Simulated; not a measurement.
**What other settings do to the phonons of KF (Carobbiite, Fm-3m)**

Aim: a phonon run on KF (Carobbiite, Fm-3m) at the usual settings, then tests of other inputs against it.

Method: DFT LDA, scalar-relativistic, plane waves, PAW; PAW set soft_1.

### Step 1. Starting point

The structure is cubic, space group Fm-3m (No. 225). Conventional cell: a = 5.162 Å, b = 5.162 Å, c = 5.162 Å, α = 90.00°, β = 90.00°, γ = 90.00°. K has 6 F at 2.58 Å nearest. F has 6 K at 2.58 Å nearest. Farther neighbours and most contacts between anions are not listed.

### Step 2. Zone-centre response

The cell comes from relaxations at this level that are not shown. The zone centre comes first: it holds the modes that light can see, as far as symmetry allows. The response to a homogeneous field gives the Born charges and the dielectric tensor, and its change with displacement the Raman tensors.

File input.yaml:

```yaml
crystal:
  lattice:
    - [0.0, 2.5810340228, 2.5810340228]
    - [2.5810340228, 0.0, 2.5810340228]
    - [2.5810340228, 2.5810340228, 0.0]
  atoms:
    - { symbol: K, position: [0.0, 0.0, 0.0] }
    - { symbol: F, position: [0.5, 0.5, 0.5] }
kpoints:
  mp_grid: { grid: [8, 8, 8] }
hamiltonian:
  xc: lda
  pseudopotentials: { kind: paw, paw: { folder: soft_1 }, xc_functional: pbe }
scf:
  occupations: { method: fixed }
output:
  eigenvalues: true
phonons:
  method: dfpt
  dielectric: true
  rigid_motions: translations
  raman: true
```

Launch:

```
> dft run input.yaml --threads 4 --pin off --max-ram 10240MiB --backend cpu --events-out ev --progress --plain --runs-dir out
```

Numbers of over 12 decimals in the logs are rounded to 6 here.

The log of the run:

```text
Engine: dft, aarch64-unknown-linux-gnu
Pseudopotentials: kind: paw
Pseudopotential: K, paw, valence charge 9, recommended cutoff 420 eV (normal), soft_1/K.paw
Pseudopotential: F, paw, valence charge 7, recommended cutoff 420 eV (normal), soft_1/F.paw
Functional definition: SPW92
  exchange = slater_x
  correlation = pw_c
Crystal: 2 atoms, lattice volume = 34.388 Å³
Basis set: ecut = 420 eV, 645 PW (Γ), exchange–correlation on 50×50×50 points (8 copies of the dense FFT grid, shifted against one another)
Bands: 12, of which v1, the nominal top of the filled ones, is band 8 counted from 1 (7 counted from 0)
Symmetry: 48 space group operations
k-points: 59 of 512 (irreducible under 8 space group operations, time reversal used)
Non-local potential: K, projectors of the file, l = 0: 3, l = 1: 2, l = 2: 2
Non-local potential: F, projectors of the file, l = 0: 2, l = 1: 2, l = 2: 1
PAW form: soft (Blöchl's): semilocal exchange-correlation on the pseudo side does not see the compensation charge
PAW frozen core: K, regenerated for the run's functional, and the local potential with it (the file was generated under x = pbe(κ = 0.804, μ = 0.219515), c = pbe(β = 0.066725))
PAW frozen core: F, regenerated for the run's functional, and the local potential with it (the file was generated under x = pbe(κ = 0.804, μ = 0.219515), c = pbe(β = 0.066725))
PAW one-centre angular grid: K, 110 points (default); XC on 64 Gauss nodes
PAW one-centre angular grid: F, 110 points (default); XC on 64 Gauss nodes
Initial density: superposition of atomic densities (chi_scale 0.1, normalization cell, long waves kept (reshape's long-wave potential 0.00 eV rms))
Initial wavefunctions: pseudopotential atomic-orbital guess
Functional: x = slater, c = lda
SCF iter   1: F=—  HF=-2296.118922 eV  |F-HF|=—  |Δ(HF+E_count)|=         —  Δρ=2.17e-1  dr2=1.37e1  ethr=3.10e-3  ⟨swp⟩=4.7  Hψ=3971  notcnv=0  defer=70
preconditioner: auto → none  [insulator: Δε(μ)=2.648 eV  Ē_g=16.091 eV  n_scr=8 (ndim 8)  ℏωp=23.7 eV  f_vac=0.000  ε∞_Penn≈3.2]
SCF iter   2: F=—  HF=-2294.972413 eV  |F-HF|=—  |Δ(HF+E_count)|=    1.15e0  Δρ=1.83e-1  dr2=7.06e0  ethr=3.10e-3  ⟨swp⟩=4.0  Hψ=2397  notcnv=0  defer=99
SCF iter   3: F=—  HF=-2292.803643 eV  |F-HF|=—  |Δ(HF+E_count)|=    2.17e0  Δρ=2.94e-2  dr2=2.13e-1  ethr=3.10e-3  ⟨swp⟩=3.0  Hψ=1519  notcnv=0  defer=80
SCF iter   4: F=—  HF=-2292.790818 eV  |F-HF|=—  |Δ(HF+E_count)|=   1.28e-2  Δρ=1.29e-2  dr2=4.19e-2  ethr=1.33e-3  ⟨swp⟩=2.0  Hψ=1722  notcnv=0  defer=110
SCF iter   5: F=—  HF=-2292.781870 eV  |F-HF|=—  |Δ(HF+E_count)|=   8.95e-3  Δρ=1.05e-3  dr2=3.01e-4  ethr=2.62e-4  ⟨swp⟩=2.3  Hψ=1481  notcnv=0  defer=111
SCF iter   6: F=—  HF=-2292.782104 eV  |F-HF|=—  |Δ(HF+E_count)|=   2.34e-4  Δρ=1.88e-4  dr2=1.10e-5  ethr=1.88e-6  ⟨swp⟩=3.0  Hψ=1201  notcnv=0  defer=116
SCF iter   7: F=—  HF=-2292.782110 eV  |F-HF|=—  |Δ(HF+E_count)|=   6.36e-6  Δρ=3.86e-5  dr2=4.85e-7  ethr=6.87e-8  ⟨swp⟩=2.4  Hψ=1129  notcnv=0  defer=3
SCF iter   8: F=—  HF=-2292.782111 eV  |F-HF|=—  |Δ(HF+E_count)|=   9.08e-7  Δρ=9.96e-6  dr2=3.56e-8  ethr=3.03e-9  ⟨swp⟩=2.0  Hψ=819  notcnv=0
SCF iter   9: F=—  HF=-2292.782111 eV  |F-HF|=—  |Δ(HF+E_count)|=   9.67e-9  Δρ=1.88e-6  dr2=1.33e-9  ethr=2.23e-10  ⟨swp⟩=2.0  Hψ=876  notcnv=0
SCF iter  10: F=-2292.782111 eV  HF=-2292.782111 eV  |F-HF|=1.82e-12  |Δ(HF+E_count)|=  3.80e-10  Δρ=5.87e-8  dr2=1.27e-12  ethr=1.00e-12  ⟨swp⟩=7.1  Hψ=4152  notcnv=0
SCF 1 converged in 10 iterations: F = -2292.782111 eV  dr2 = 1.27e-12
  greatest PAW one-centre occupation: 0.985 electrons in one spin orbital (limit 2), on the K atom at site 0 (counted from 0), in its partial waves of l = 0
DFPT response loops at Γ: preconditioner auto → none (the input reference at scf.mixing.eps_inf says where Resta's filter doesn't serve); β = 0.50; Broyden in place of MSR1
── the response to a field inside a basis, on 8×8×8 k-points: an SCF that follows is theirs, and a resumed run solves both again ──
Bands: 9, of which v1, the nominal top of the filled ones, is band 8 counted from 1 (7 counted from 0)
k-points: 60 of 512 (irreducible under 12 space group operations)
Initial density: handed on by an earlier stage of this run
Initial wavefunctions: pseudopotential atomic-orbital guess (no wavefunctions were taken with the density)
Eigensolver: Dense (60 Hₖ)
SCF iter   1: F=—  HF=-2292.783659 eV  |F-HF|=—  |Δ(HF+E_count)|=         —  Δρ=6.92e-4  dr2=2.39e-5  ethr=1.00e-1
preconditioner: auto → none  [insulator: Δε(μ)=6.511 eV  Ē_g=17.858 eV  n_scr=8 (ndim 8)  ℏωp=25.3 eV  f_vac=0.080  ε∞_Penn≈3.0]
SCF iter   2: F=—  HF=-2292.783651 eV  |F-HF|=—  |Δ(HF+E_count)|=   7.35e-6  Δρ=2.84e-4  dr2=9.56e-6  ethr=1.49e-7
SCF iter   3: F=—  HF=-2292.783650 eV  |F-HF|=—  |Δ(HF+E_count)|=   1.33e-6  Δρ=1.78e-4  dr2=2.79e-6  ethr=5.97e-8
SCF iter   4: F=—  HF=-2292.783649 eV  |F-HF|=—  |Δ(HF+E_count)|=   8.34e-7  Δρ=1.25e-5  dr2=1.48e-8  ethr=1.74e-8
SCF iter   5: F=—  HF=-2292.783649 eV  |F-HF|=—  |Δ(HF+E_count)|=   1.38e-9  Δρ=2.36e-6  dr2=5.98e-10  ethr=9.23e-11
SCF iter   6: F=-2292.783649 eV  HF=-2292.783649 eV  |F-HF|=0.00e0  |Δ(HF+E_count)|=  4.27e-11  Δρ=8.08e-8  dr2=9.63e-13  ethr=3.74e-12
SCF 1 converged in 6 iterations: F = -2292.783649 eV  dr2 = 9.63e-13
DFPT response loops at Γ: mixed as the last ones told, above
DFPT response loops at Γ: mixed as the last ones told, above
DFPT response loops at Γ: mixed as the last ones told, above
SCF converged after 10 iterations
Free energy (F): -2292.782111 eV
Harris-Foulkes:  -2292.782111 eV  (|F-HF|=1.82e-12)
Internal energy: -2292.782111 eV  (E = F + TS)
E sigma→0 (E₀):  -2292.782111 eV
Fermi energy:    1.768265 eV
--- Per-component energies (eV) ---
  E_band       = -115.120550
  E_kinetic    = 452.840934
  E_local      = -1061.984059  (includes V_loc(G=0)·N_el)
  E_nonlocal   = 104.796266
  E_hartree    = 378.565185
  E_xc         = -209.868469
  E_vxc        = -263.317826  (∫ρ·V_xc dr)
  E_paw        = -934.675634  (= ΣΔE_a)
  E_vpaw       = -104.586901  (= ΣTr[D̂ρ^β])
  E_aug_tail   = 0.000691  (compensation charges beyond the density's cutoff)
  E_ewald      = -1022.827777
  E_core_change = 0.370752  (= ΣΔE_core)
  E_smearing   = -0.000000  (= −TS)
  E_closure    = 0.000000  (closes the sum)
  Σ components = -2292.782111   (vs F -2292.782111, Δ=0.00e0)
--- Band table (eV; the first three rows and the last of 59) ---
  k-point 0: bands = [... 4 lower, -6.9833, 1.7683, 1.7683, 1.7683, 8.1343, 12.5657, 12.5657, 12.5657]
  k-point 1: bands = [... 4 lower, -6.9899, 1.5938, 1.6967, 1.6967, 8.6161, 12.2776, 12.8030, 12.8030]
  k-point 2: bands = [... 4 lower, -7.0056, 1.2297, 1.5294, 1.5294, 9.7769, 11.9279, 13.4001, 13.4001]
  k-point 58: bands = [... 4 lower, -7.0876, 1.2537, 1.6507, 1.6507, 11.5638, 11.5638, 13.4317, 15.7531]
--- Phonons (Γ-DFPT): 2 representative perturbations + reference, on 59 of 512 k-points (Σ response iterations 6) ---
  k mesh reduced under 8 symmetry operations, with k and −k counted as one. Each operation leaves every solved perturbation unchanged. A smaller set is not considered because the run solves the response to a homogeneous field
  ASR residual: 4.529e-5 → 0.000e0 eV/Å²; symmetrization residual: 7.808e-7 eV/Å²
  ASR residual per site (eV/Å²): 1.74e-5 4.53e-5
  Γ frequencies (cm⁻¹): 0.00 0.00 0.00 210.68 210.68 210.68
  ε∞ (high-frequency dielectric tensor):
        2.097239     0.000000     0.000000
        0.000000     2.097239    -0.000000
        0.000000     0.000000     2.097239
  ε⁰ (static dielectric tensor: ions relaxed, cell fixed):
        5.429785     0.000000    -0.000000
        0.000000     5.429785    -0.000000
       -0.000000     0.000000     5.429785
  ε⁰ − ε∞ (ionic part):
        3.332546     0.000000    -0.000000
        0.000000     3.332546     0.000000
       -0.000000     0.000000     3.332546
  softest optical mode at Γ: 210.68 cm⁻¹; the repairs (sum rule, projections) moved no ω² at Γ by more than (0.85 cm⁻¹)²
  Born effective charges Z* (e; rows j = field, columns β = displacement):
    site 0:
         1.14966    0.00000   -0.00000
         0.00000    1.14966    0.00000
         0.00000   -0.00000    1.14966
    site 1:
        -1.14966   -0.00000    0.00000
         0.00000   -1.14966   -0.00000
         0.00000    0.00000   -1.14966
  Z* charge neutrality: 1.252e-6 e pre-enforcement
  k-mesh period / interband length: 29.2 Å / 0.88 Å = 33.32 at k = (0.0000, 0.0000, 0.0000), direct gap 6.366 eV — 14 or more, which is no proof of convergence
  Raman tensors (in the event stream and the table raman_tensors.tsv): an entry may err by 6.8e-5 Å², one of the second-order susceptibility by 1.5e-20 pm/V (basis, points and sum rule); their sum over the sites missed zero by 1.610e-22 Å² ahead of its enforcement
  optical modes at Γ without the LO–TO term, one row a degenerate level:
      ω (cm⁻¹)  modes    IR ((D/Å)²/amu)  static Raman (Å⁴/amu)  depolarisation
        210.68      3             7.1548                 0.0000               —
  optical modes at Γ + LO–TO along q̂ = [1.0000, 0.0000, 0.0000]:
      ω (cm⁻¹)  modes    IR ((D/Å)²/amu)  static Raman (Å⁴/amu)  depolarisation
        210.68      2             4.7698                 0.0000               —
        338.99      1             2.3849                 0.0000               —
  optical modes at Γ + LO–TO along q̂ = [0.0000, 1.0000, 0.0000]:
      ω (cm⁻¹)  modes    IR ((D/Å)²/amu)  static Raman (Å⁴/amu)  depolarisation
        210.68      2             4.7698                 0.0000               —
        338.99      1             2.3849                 0.0000               —
  optical modes at Γ + LO–TO along q̂ = [0.0000, 0.0000, 1.0000]:
      ω (cm⁻¹)  modes    IR ((D/Å)²/amu)  static Raman (Å⁴/amu)  depolarisation
        210.68      2             4.7698                 0.0000               —
        338.99      1             2.3849                 0.0000               —
```

Run time: 23 s. Hardware: 4 threads of Arm Neoverse V2, shared host; peak memory 0.54 GiB; 89 s of CPU time.

The column dr2 measures how far the density is from self-consistency, as an energy; F and HF (Harris–Foulkes) agree once it is small.

This step gave:

```yaml
gap_on_the_k_mesh: 6.366 eV
volume_per_atom: 17.19 Å³
sum_rule_residual_before_enforcement: 4.53e-5 eV/Å²
miss_of_the_charge_sum_rule: 1.25e-6 e
point_group: m-3m
highest_optical_mode_at_the_zone_centre_no_lo_to_term: 210.7 cm⁻¹
lowest_optical_zone_centre_mode: 210.7 cm⁻¹
mean_high_frequency_dielectric_constant: 2.097
largest_born_charge_third_of_the_trace: 1.150 e
mean_static_dielectric_constant: 5.430
top_of_the_zone_centre_spectrum_with_the_field: 339.0 cm⁻¹
```

Without the LO-TO term. Patterns of degenerate modes are one choice out of their space. Modes at Γ, with each element's share of the kinetic energy:

```
mode  frequency (cm⁻¹)  symmetry  K %  F %
   1               0.0  acoustic   67   33
   2               0.0  acoustic   67   33
   3               0.0  acoustic   67   33
   4             210.7       T1u   33   67
   5             210.7       T1u   33   67
   6             210.7       T1u   33   67
```

Displacements in mode 6 (210.7 cm⁻¹), the largest set to 1:
```
K1   0.00  0.00 -0.49
F2   0.00  0.00  1.00
```

Before it was imposed, the acoustic sum rule was missed by 4.5e-5 eV/Å² and the charge sum rule by 1.3e-6 e. Small misses are needed for a sound result but don't prove that mesh and cutoff are converged. The lowest optical mode is real, 211 cm⁻¹.

### Step 3. Response at finite wavevector

Stability and thermal properties need the whole zone. Linear response on a 4×4×4 q mesh gives force constants as far as a supercell of that size would, and the tensors from the zone-centre run are typed in so that the long-range dipole term is interpolated apart.

input.yaml, the sections that differ from step 2:

```yaml
phonons:
  method: dfpt
  qmesh: [4, 4, 4]
  temperatures: { t_max: 1000, t_step: 50 }
  qpath:
    path:
      - [[0.0, 0.0, 0.0], [0.5, 0.0, 0.5], [0.625, 0.25, 0.625]]
      - [[0.375, 0.375, 0.75], [0.0, 0.0, 0.0], [0.5, 0.5, 0.5], [0.5, 0.25, 0.75], [0.5, 0.0, 0.5]]
    npoints: 10
  non_analytic_term:
    high_frequency_dielectric_tensor: [[2.0972, 0.0, 0.0], [0.0, 2.0972, 0.0], [0.0, 0.0, 2.0972]]
    born_effective_charges:
      - { species: K, tensor: [[1.1497, 0.0, 0.0], [0.0, 1.1497, 0.0], [0.0, 0.0, 1.1497]] }
      - { species: F, tensor: [[-1.1497, 0.0, 0.0], [0.0, -1.1497, 0.0], [0.0, 0.0, -1.1497]] }
    source: "zone-centre run at this cell"
# crystal, kpoints, hamiltonian, scf, output: as in step 2
```

The log of the run:

```text
[...]
Crystal: 2 atoms, lattice volume = 34.388 Å³
Basis set: ecut = 420 eV, 645 PW (Γ), exchange–correlation on 50×50×50 points (8 copies of the dense FFT grid, shifted against one another)
Bands: 12, of which v1, the nominal top of the filled ones, is band 8 counted from 1 (7 counted from 0)
Symmetry: 48 space group operations
k-points: 29 of 512
[...]
SCF iter   1: F=—  HF=-2296.118837 eV  |F-HF|=—  |Δ(HF+E_count)|=         —  Δρ=2.17e-1  dr2=1.38e1  ethr=3.10e-3  ⟨swp⟩=4.7  Hψ=1957  notcnv=0  defer=35
[...]
SCF iter  10: F=-2292.782111 eV  HF=-2292.782111 eV  |F-HF|=1.36e-12  |Δ(HF+E_count)|=  3.78e-10  Δρ=5.55e-8  dr2=1.20e-12  ethr=1.00e-12  ⟨swp⟩=5.1  Hψ=2147  notcnv=0
SCF 1 converged in 10 iterations: F = -2292.782111 eV  dr2 = 1.20e-12
[...]
NSCF: frozen V_eff on 29 k-points
[...]
DFPT response loops at q = (0, 0, 0) (fractional): preconditioner auto → none (the input reference at scf.mixing.eps_inf says where Resta's filter doesn't serve); β = 0.50; Broyden in place of MSR1
[...]
SCF converged after 10 iterations
Free energy (F): -2292.782111 eV
[...]
Internal energy: -2292.782111 eV  (E = F + TS)
E sigma→0 (E₀):  -2292.782111 eV
Fermi energy:    1.768265 eV
[...]
--- Band table (eV; the first three rows and the last of 29) ---
  k-point 0: bands = [... 4 lower, -6.9833, 1.7683, 1.7683, 1.7683, 8.1343, 12.5657, 12.5657, 12.5657]
  k-point 1: bands = [... 4 lower, -6.9899, 1.5938, 1.6967, 1.6967, 8.6161, 12.2776, 12.8030, 12.8030]
  k-point 2: bands = [... 4 lower, -7.0056, 1.2297, 1.5294, 1.5294, 9.7769, 11.9279, 13.4001, 13.4001]
  k-point 28: bands = [... 4 lower, -7.0876, 1.2537, 1.6507, 1.6507, 11.5638, 11.5638, 13.4317, 15.7531]
--- Phonons (Γ-DFPT): 2 representative perturbations + reference (Σ response iterations 6) ---
  ASR residual: 4.455e-5 → 0.000e0 eV/Å²; symmetrization residual: 7.903e-7 eV/Å²
  ASR residual per site (eV/Å²): 1.68e-5 4.46e-5
  Γ frequencies (cm⁻¹): 0.00 0.00 0.00 210.68 210.68 210.68
--- Phonons (arbitrary-q DFPT): 8 irreducible q on the 4×4×4 mesh ---
  q = [0.0000, 0.0000, 0.0000] (star 1, of the zone-centre solve; hermiticity 7.57e-7, symmetrization 4.63e-13): -0.00 0.00 0.00 210.68 210.68 210.68
  q = [0.0000, 0.0000, 0.2500] (star 8, 2 solved perturbations on 288 of 512 k-point pairs; hermiticity 3.01e-7, symmetrization 2.12e-13): 86.17 86.17 127.30 204.53 204.53 317.90
[...]
q = [0.0000, 0.2500, 0.2500] (star 6, 4 solved perturbations in 528 linear systems a pass and spin channel, the states on 164 of 512 k-point pairs; hermiticity 3.07e-7, symmetrization 1.19e-13): 62.72 62.72 160.94 214.81 214.81 277.60
[...]
sum rule: each row above includes the acoustic sum rule's correction from the zone centre's row sums; it moved no ω² by more than (0.80 cm⁻¹)²
  mesh force constants: q→R imaginary residual 3.98e-18; ASR residual 4.455e-5 → 0.000e0 eV/Å²; symmetrization residual 3.553e-15 eV/Å²
  interpolated dispersion: 63 rows × 6 modes
  density of states and harmonic sums: on the 24×24×24 q-mesh, interpolated from the force constants of a 4×4×4 supercell (with the dipole–dipole term of supplied tensors)
  largest difference from the sums on the solved wave vectors: F 1.16e-2 eV, S 1.56e-5 and C_V 4.00e-6 eV/K
  zero-point energy: 0.066138 eV/cell   skipped modes (ω ≤ 0): 3   left out of the sums: 3.62e-5 of the cell's modes: C_V's classical limit lies that fraction below 3 k_B per atom; for a crystal, a wire or a layer, F and S can be off by more, and a phonons.interpolated_qmesh denser along its periods is the remedy for the sampling
```

Run time: 34 s. Hardware: 4 threads; peak memory 0.77 GiB.

Numbers from this step:

| Quantity | Value |
| --- | --- |
| sum-rule residual before enforcement | 4.46e-5 eV/Å² |
| lowest frequency on the path | 0 cm⁻¹ |
| highest frequency on the path or at a solved wavevector | 339 cm⁻¹ |
| mean frequency | 177.8 cm⁻¹ |
| Debye temperature (second moment) | 349 K |
| logarithmic mean frequency | 166.1 cm⁻¹ |
| lowest mode on the q mesh (acoustic modes at Γ apart) | 62.72 cm⁻¹ |
| zero-point energy per atom | 33.07 meV |
| heat capacity at 300 K | 23.35 J/(mol atoms K) |
| vibrational entropy at 300 K | 31.44 J/(mol atoms K) |

Frequencies (cm⁻¹) solved at each irreducible wavevector; negative means imaginary. Frequencies by wavevector, by row:

```
q in reciprocal lattice units  star  mode 1  mode 2  mode 3  mode 4  mode 5  mode 6
                        0 0 0     1       0       0       0   210.7   210.7   210.7
                     0 0 0.25     8    86.2    86.2   127.3   204.5   204.5   317.9
                     0 0 -0.5     4   129.1   129.1   193.4   193.4   210.1   275.1
                  0 0.25 0.25     6    62.7    62.7   160.9   214.8   214.8   277.6
                  0 0.25 -0.5    24   107.3   139.3   168.2   207.5   215.7   248.3
                 0 0.25 -0.25    12   106.2     129   179.1   192.6   219.6   267.7
                  0 -0.5 -0.5     3    87.1    87.1     170   217.9   217.9   227.9
              0.25 -0.5 -0.25     6   135.7   135.7   151.6   214.7   223.4   223.4
```

Symmetry leaves 8 wavevectors to solve. The lowest mode among them, the acoustic zeros apart, lies at q = (0, 0.25, 0.25) and is real, 62.7 cm⁻¹.

(Continued in part 2 of 2.)

[Logs are printed without paths, hosts, clocks, repeated set-up lines and the standing remarks that a program may print on its own settings, such as how far it seeks lower states.]

[Hosts, paths, dates, database ids (printed as entryN), source tags and the programs' standing remarks are cut or masked in the printed files.]
